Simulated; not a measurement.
# V_H (0) in a 64-atom cell of AlH3 (R-3c), part 2 of 2

One charge state (0) of a vacancy in AlH3 (R-3c), run in a cell of 64 host atoms with 1 H taken out.

Plane-wave PAW DFT, r2SCAN; relaxation and single points of a defect supercell.

So far: Set-up; Relaxation, r2SCAN.

**3. Single point on the relaxed structure**

Level of this step: plane-wave PAW DFT, r2SCAN; single point of a neutral defect supercell on the structure relaxed with r2SCAN.

Defect states can disperse in a cell of this size, so the energy is taken again at a 2×2×2 shifted mesh, on the relaxed structure. This run also reports how far each state near the gap is spread, and the spin density at the nuclei.

The sampling is now a 2×2×2 shifted mesh.

q0_M1.point/input.yaml reads:

```yaml
crystal:
  checkpoint: "../q0_M1.relax.run"
  host: checkpoint
basis:
  ecutwfc: 500
  xc_grid: 2
hamiltonian:
  xc: r2scan
kpoints:
  mp_grid: { grid: [2, 2, 2], shift: [0.5, 0.5, 0.5] }
magnetization:
  spin_polarized: true
  initial_magnetization: 1
  spin_locking: { lock_magnetization: hard }
scf:
  occupations: { method: fermi_dirac, width: 0.01 }
  max_iter: 80
output:
  forces: true
  eigenvalues: true
  charged_corrections:
    epsilon: [4.62, 4.62, 4.82]
    static_epsilon: [11.29, 11.29, 13.67]
    defect_position: [0.375, 0.55869, 0.69131]
  eigenstates: { localisation: true }
  populations: true
  efg: {}
checkpoint:
  read: "../q0_M1.relax.run"
  write: "../q0_M1.point.run"
  compress: false
  write_wavefunctions: false
  write_every: 100000
```

Started as:

```console
> dft run input.yaml --threads 2 --pin off --max-ram 3768MiB --backend cpu --events-out ev --progress --plain --runs-dir out
```

Numbers of over 12 decimals in the logs are rounded to 6 here.

The program printed:

```text
[...]
crystal.checkpoint: the structure is that of <dir>, a `relax` run, at its step 4: its result, under r2scan at a charge of 0 e; 63 atoms read, 0 with a starting moment; crystal.structure_sha256 for this input is
[...]
Crystal: 63 atoms, lattice volume = 533.723 Å³
Basis set: ecut = 500 eV, 13541 PW (Γ), exchange–correlation on 144×144×144 points (8 copies of the dense FFT grid, shifted against one another)
Bands: 111, of which v1, the nominal top of the filled ones, is band 48 counted from 1 (47 counted from 0)
Symmetry: 1 space group operations
[...]
k-points: 4 of 8 (time reversal used)
[...]
Stability of the state it starts from, as read at its close in the collinear treatment: not read, because the mixer in use, unlike msr1, does not test its closes by its own steps (another_mixer); its run was given moments
Starting moments: Σ|m| = 1 μB on 63 of 63 sites; this step starts from the density that it was given
[...]
SCF iter  10: F=-9398.966624 eV  HF=-9398.966624 eV  |F-HF|=1.38e-9  |Δ(HF+E_count)|=   9.27e-9  Δρ=5.35e-7 (↑5.32e-7 ↓5.35e-7)  dr2=3.35e-9  dr2_τ=6.88e-11  dr2_m=7.23e-11  M=1.000 μB ∫|m|=1.073 μB  ethr=1.09e-11  ⟨swp⟩=3.0  Hψ=1562  notcnv=0
SCF 1 converged in 10 iterations: F = -9398.966624 eV  dr2 = 3.35e-9
[...]
this state was not tested for a lower state beside it, because the mixer in use, unlike msr1, does not test its closes by its own steps (another_mixer; see scf.mixing.algorithm and scf.lower_state_search)
SCF converged after 10 iterations
Magnetization: 1.0000 μB (48.0000 up, 47.0000 down)
Absolute magnetization: 1.0815 μB (∫|ρ↑−ρ↓|, with the PAW one-centre terms)
[...]
Per-site moments (μB) at R_I (Å): [(0.000603178, 0.709075), (0.000376416, 0.706472), (0.000393267, 0.709310), [... 60 left out ...]
Free energy (F): -9398.966624 eV
[...]
Internal energy: -9398.966624 eV  (E = F + TS)
E sigma→0 (E₀):  -9398.966624 eV
Fermi energy:    3.586737 (↑ 3.697285, ↓ 2.524901) eV
[...]
--- Forces (eV/Å), atoms counted from 1 ---
  atom   1  Al    -0.00026812     0.00838922    -0.02020353
  atom   2  Al     0.00360567     0.00488142    -0.00691678
  [... 10 atoms left out ...]
  atom  13  H     -0.07902740     0.01020220    -0.00317200
  [... 9 atoms left out ...]
  atom  23  H      0.05402847     0.05876785     0.01882824
  [... 1 atom left out ...]
  atom  25  Al    -0.05022034     0.00064067     0.00711258
  [... 1 atom left out ...]
  atom  27  H     -0.02374580    -0.07336540     0.01682483
  atom  28  H     -0.07797225    -0.01885517    -0.02060054
  [... 1 atom left out ...]
  atom  30  H      0.03118021     0.07291456     0.00189075
  atom  31  H      0.07687401     0.01660844     0.00913520
  [... 10 atoms left out ...]
  atom  42  H     -0.04790272    -0.05993338    -0.00386382
  [... 12 atoms left out ...]
  atom  55  H      0.07495849    -0.01551636    -0.02102329
  [... 1 atom left out ...]
  atom  57  Al     0.02291021     0.04409100    -0.00281778
  [... 6 atoms left out ...]
  max |Σ_I F_I| component: 1.13e-4 eV/Å
--- PAW observables at the nuclei: V_zz in 10²¹ V/m², potentials from the cell's mean, atoms counted from 1 ---
  [... 24 lines on atoms farther from the defect left out ...]
  atom  13  H  V_zz =    +1.279247   η = 0.1539   by run symmetry: allowed
            electrostatic potential = -39.328224 V   contact ρ = 3.108338 e/Å³   contact ρ_s (e/Å³): all electrons +0.045091, valence +0.045442
  [... 18 lines on atoms farther from the defect left out ...]
  atom  23  H  V_zz =    +1.203220   η = 0.1746   by run symmetry: allowed
[...]
atom  25  Al V_zz =    +0.908371   η = 0.0798   by run symmetry: allowed
[...]
atom  27  H  V_zz =    +1.237043   η = 0.1748   by run symmetry: allowed
[...]
atom  28  H  V_zz =    +1.203216   η = 0.1744   by run symmetry: allowed
[...]
atom  30  H  V_zz =    +1.278710   η = 0.1538   by run symmetry: allowed
[...]
atom  31  H  V_zz =    +1.289674   η = 0.1365   by run symmetry: allowed
[...]
atom  42  H  V_zz =    +1.290403   η = 0.1359   by run symmetry: allowed
[...]
atom  55  H  V_zz =    +1.236822   η = 0.1746   by run symmetry: allowed
[...]
atom  57  Al V_zz =    +0.913764   η = 0.0750   by run symmetry: allowed
[...]
--- Band table (eV; the first three rows and the last of 8) ---
[...]
[... further k-points left out ...]
--- Löwdin populations: 63 sites ---
  site symbol       q [e]    m [muB]
     0     Al      2.1914     0.0036
     1     Al      2.1867     0.0046
  [... 10 atoms left out ...]
    12      H      1.2477     0.0138
  [... 9 atoms left out ...]
    22      H      1.2394     0.0082
  [... 1 atom left out ...]
    24     Al      2.3289     0.3322
  [... 1 atom left out ...]
    26      H      1.2406     0.0111
    27      H      1.2395     0.0082
  [... 1 atom left out ...]
    29      H      1.2477     0.0138
    30      H      1.2478     0.0150
  [... 10 atoms left out ...]
    41      H      1.2479     0.0150
  [... 12 atoms left out ...]
    54      H      1.2406     0.0111
  [... 1 atom left out ...]
    56     Al      2.3287     0.3313
  [... 6 atoms left out ...]
  spilling = 0.009323 (of n_electrons = 95.000000)
```

Run time: 2.3 min. Hardware: 2 threads of Arm Neoverse V2, shared host; peak memory 1.7 GiB; 4.7 min of CPU time.

In the SCF lines HF is the Harris–Foulkes energy and dr2 the Hartree energy of the density residual, in eV; the loop may stop once dr2 is under the threshold and the program's other checks hold. Hψ counts applications of the Hamiltonian.

Under r2SCAN at a 2×2×2 shifted mesh the largest force component on this structure is 0.08 eV/Å.

States next to the filling edge at the first k-point, on the run's own zero (eigenstates.tsv). The participation number counts the atoms that a state is spread over, of 63; bands count from 0.

| spin | band | energy (eV) | occupation | participation | largest share on | share |
| --- | --- | --- | --- | --- | --- | --- |
| down | 41 | 0.221 | 1.00 | 38.8 | H12 | 0.04 |
| down | 42 | 0.456 | 1.00 | 18.6 | H35 | 0.16 |
| down | 43 | 0.610 | 1.00 | 38.2 | H44 | 0.03 |
| down | 44 | 0.671 | 1.00 | 23.4 | H59 | 0.10 |
| down | 45 | 0.718 | 1.00 | 38.7 | H28 | 0.04 |
| down | 46 | 0.751 | 1.00 | 34.0 | H51 | 0.06 |
| down | 47 | 4.370 | 0.00 | 36.2 | Al25 | 0.08 |
| down | 48 | 4.703 | 0.00 | 27.7 | Al25 | 0.11 |
| down | 49 | 5.432 | 0.00 | 60.6 | Al17 | 0.02 |
| down | 50 | 5.462 | 0.00 | 59.6 | Al26 | 0.02 |
| down | 51 | 5.565 | 0.00 | 58.1 | Al25 | 0.03 |
| up | 42 | 0.407 | 1.00 | 18.0 | H35 | 0.18 |
| up | 43 | 0.582 | 1.00 | 38.7 | H36 | 0.03 |
| up | 44 | 0.655 | 1.00 | 23.1 | H59 | 0.10 |
| up | 45 | 0.688 | 1.00 | 38.9 | H50 | 0.03 |
| up | 46 | 0.725 | 1.00 | 34.1 | H51 | 0.06 |
| up | 47 | 2.924 | 1.00 | 10.7 | Al25 | 0.20 |
| up | 48 | 4.462 | 0.00 | 48.7 | Al25 | 0.04 |
| up | 49 | 5.402 | 0.00 | 60.4 | Al17 | 0.02 |
| up | 50 | 5.419 | 0.00 | 59.3 | H23 | 0.02 |
| up | 51 | 5.480 | 0.00 | 59.4 | Al49 | 0.03 |
| up | 52 | 5.986 | 0.00 | 58.3 | Al25 | 0.03 |

Under r2SCAN at the first k-point of a 2×2×2 shifted mesh, the highest filled state is spin up, spread over 11 of 63 atoms, and the lowest empty one, 1.45 eV above it, is spin down, spread over 36 of 63 atoms.

Valence electrons by atom (Löwdin), nearest atoms first, with the excess over far atoms of the same element, which can also hold differences between inequivalent host sites (the log counts sites from 0):

| atom | distance from the centre (Å) | electrons | excess |
| --- | --- | --- | --- |
| Al57 | 1.66 | 2.329 | 0.139 |
| Al25 | 1.67 | 2.329 | 0.139 |
| H13 | 2.35 | 1.248 | -0.004 |
| H30 | 2.35 | 1.248 | -0.004 |
| H28 | 2.39 | 1.239 | -0.012 |
| H23 | 2.39 | 1.239 | -0.012 |
| H42 | 2.39 | 1.248 | -0.003 |
| H31 | 2.41 | 1.248 | -0.004 |

The atoms' spheres hold 0.22 of the 1 μB, none over 0.03 μB.

Isotropic hyperfine couplings from the contact spin densities (Fermi contact term with core polarisation, no dipolar part), the largest:

| atom | isotope | distance from the centre (Å) | contact spin density (e/Å³) | A (MHz) |
| --- | --- | --- | --- | --- |
| Al25 | 27Al | 1.67 | 1.84 | 318.2 |
| Al57 | 27Al | 1.66 | 1.83 | 315.9 |
| H31 | 1H | 2.41 | 0.0506 | 33.5 |
| H42 | 1H | 2.39 | 0.0504 | 33.4 |
| Al18 | 27Al | 3.21 | 0.188 | 32.4 |
| Al40 | 27Al | 3.20 | 0.187 | 32.3 |
| H30 | 1H | 2.35 | 0.0452 | 29.9 |
| H13 | 1H | 2.35 | 0.0451 | 29.9 |
| H27 | 1H | 2.42 | 0.0426 | 28.2 |
| Al17 | 27Al | 4.05 | 0.163 | 28.2 |

From the caveats of place-levels on the r2SCAN run of this state at a 2×2×2 shifted mesh, each cut to its opening words:

- charge 0 (1 μB): its alignment with the host at atomic sites is doubtful: the cell is too small to show whether the defect's potential has decayed: take a larger one
- charge 0 (1 μB): its alignment with the host at atomic sites is doubtful: the bonds of the host's hydrogens, which are not read, differ in the charged cell from the host's by [...]
- charge 0 (1 μB): its sublattices stand up to 0.0162 Å off the host's, which by the two runs' forces adds about +0.03 eV to its energy against the host's, and moves the band [...]
- charge 0 (1 μB): flagged: stability check not made

**4. Summary of results**

* charge: 0
* total moment: 1.00 μB, locked in the input
* energy gained in the first finished relaxation of this state as set up: 0.66 eV, from the randomly displaced start
* largest displacement from the ideal sites: 0.08 Å
* atoms nearest to the centre: Al 1.66, Al 1.67, H 2.35, H 2.35, H 2.39, H 2.39, H 2.39, H 2.41, H 2.42, H 2.42 Å
* highest filled state at the first k-point: spin up, spread over 11 of 63 atoms
* lowest empty state at the first k-point: 1.45 eV above it, spin down, spread over 36 of 63 atoms
* largest contact hyperfine coupling: 318 MHz (27Al, Al25)

**Reading.** At charge 0 the cell relaxes by 0.66 eV from its start (a figure that depends in part on that start) in its first finished relaxation; after the last one (r2SCAN) atoms stand up to 0.08 Å from the ideal sites; at the first k-point the highest filled state is spread over 11 of 63 atoms and the lowest empty one lies 1.45 eV above it. place-levels (r2SCAN) holds charge 0 at 1 μB, and puts (+1/0) at 2.81 eV and (0/−1) at 2.96 eV above the valence top, with a gap of 3.03 eV. The energy fell by 0.659 eV from the randomly displaced start; against the sites as typed, H13 ends farthest off, by 0.08 Å, once the mean shift is taken out. Keep in mind: the images are only 8.9 Å apart; r2SCAN makes the gap too small and tends to spread out bound carriers.

[Logs are printed without paths, hosts, clocks, repeated set-up lines and the standing remarks that a program may print on its own settings, such as how far it seeks lower states.]

[Hosts, paths, dates, database ids (printed as entryN), source tags and the programs' standing remarks are cut or masked in the printed files.]

[A defect's name tells the site on which it was built; relaxed atoms can leave that site.]

[For some hosts the program warned that the k-mesh of the response run may be too coarse for force constants and the static dielectric constant; such warnings are not shown here.]
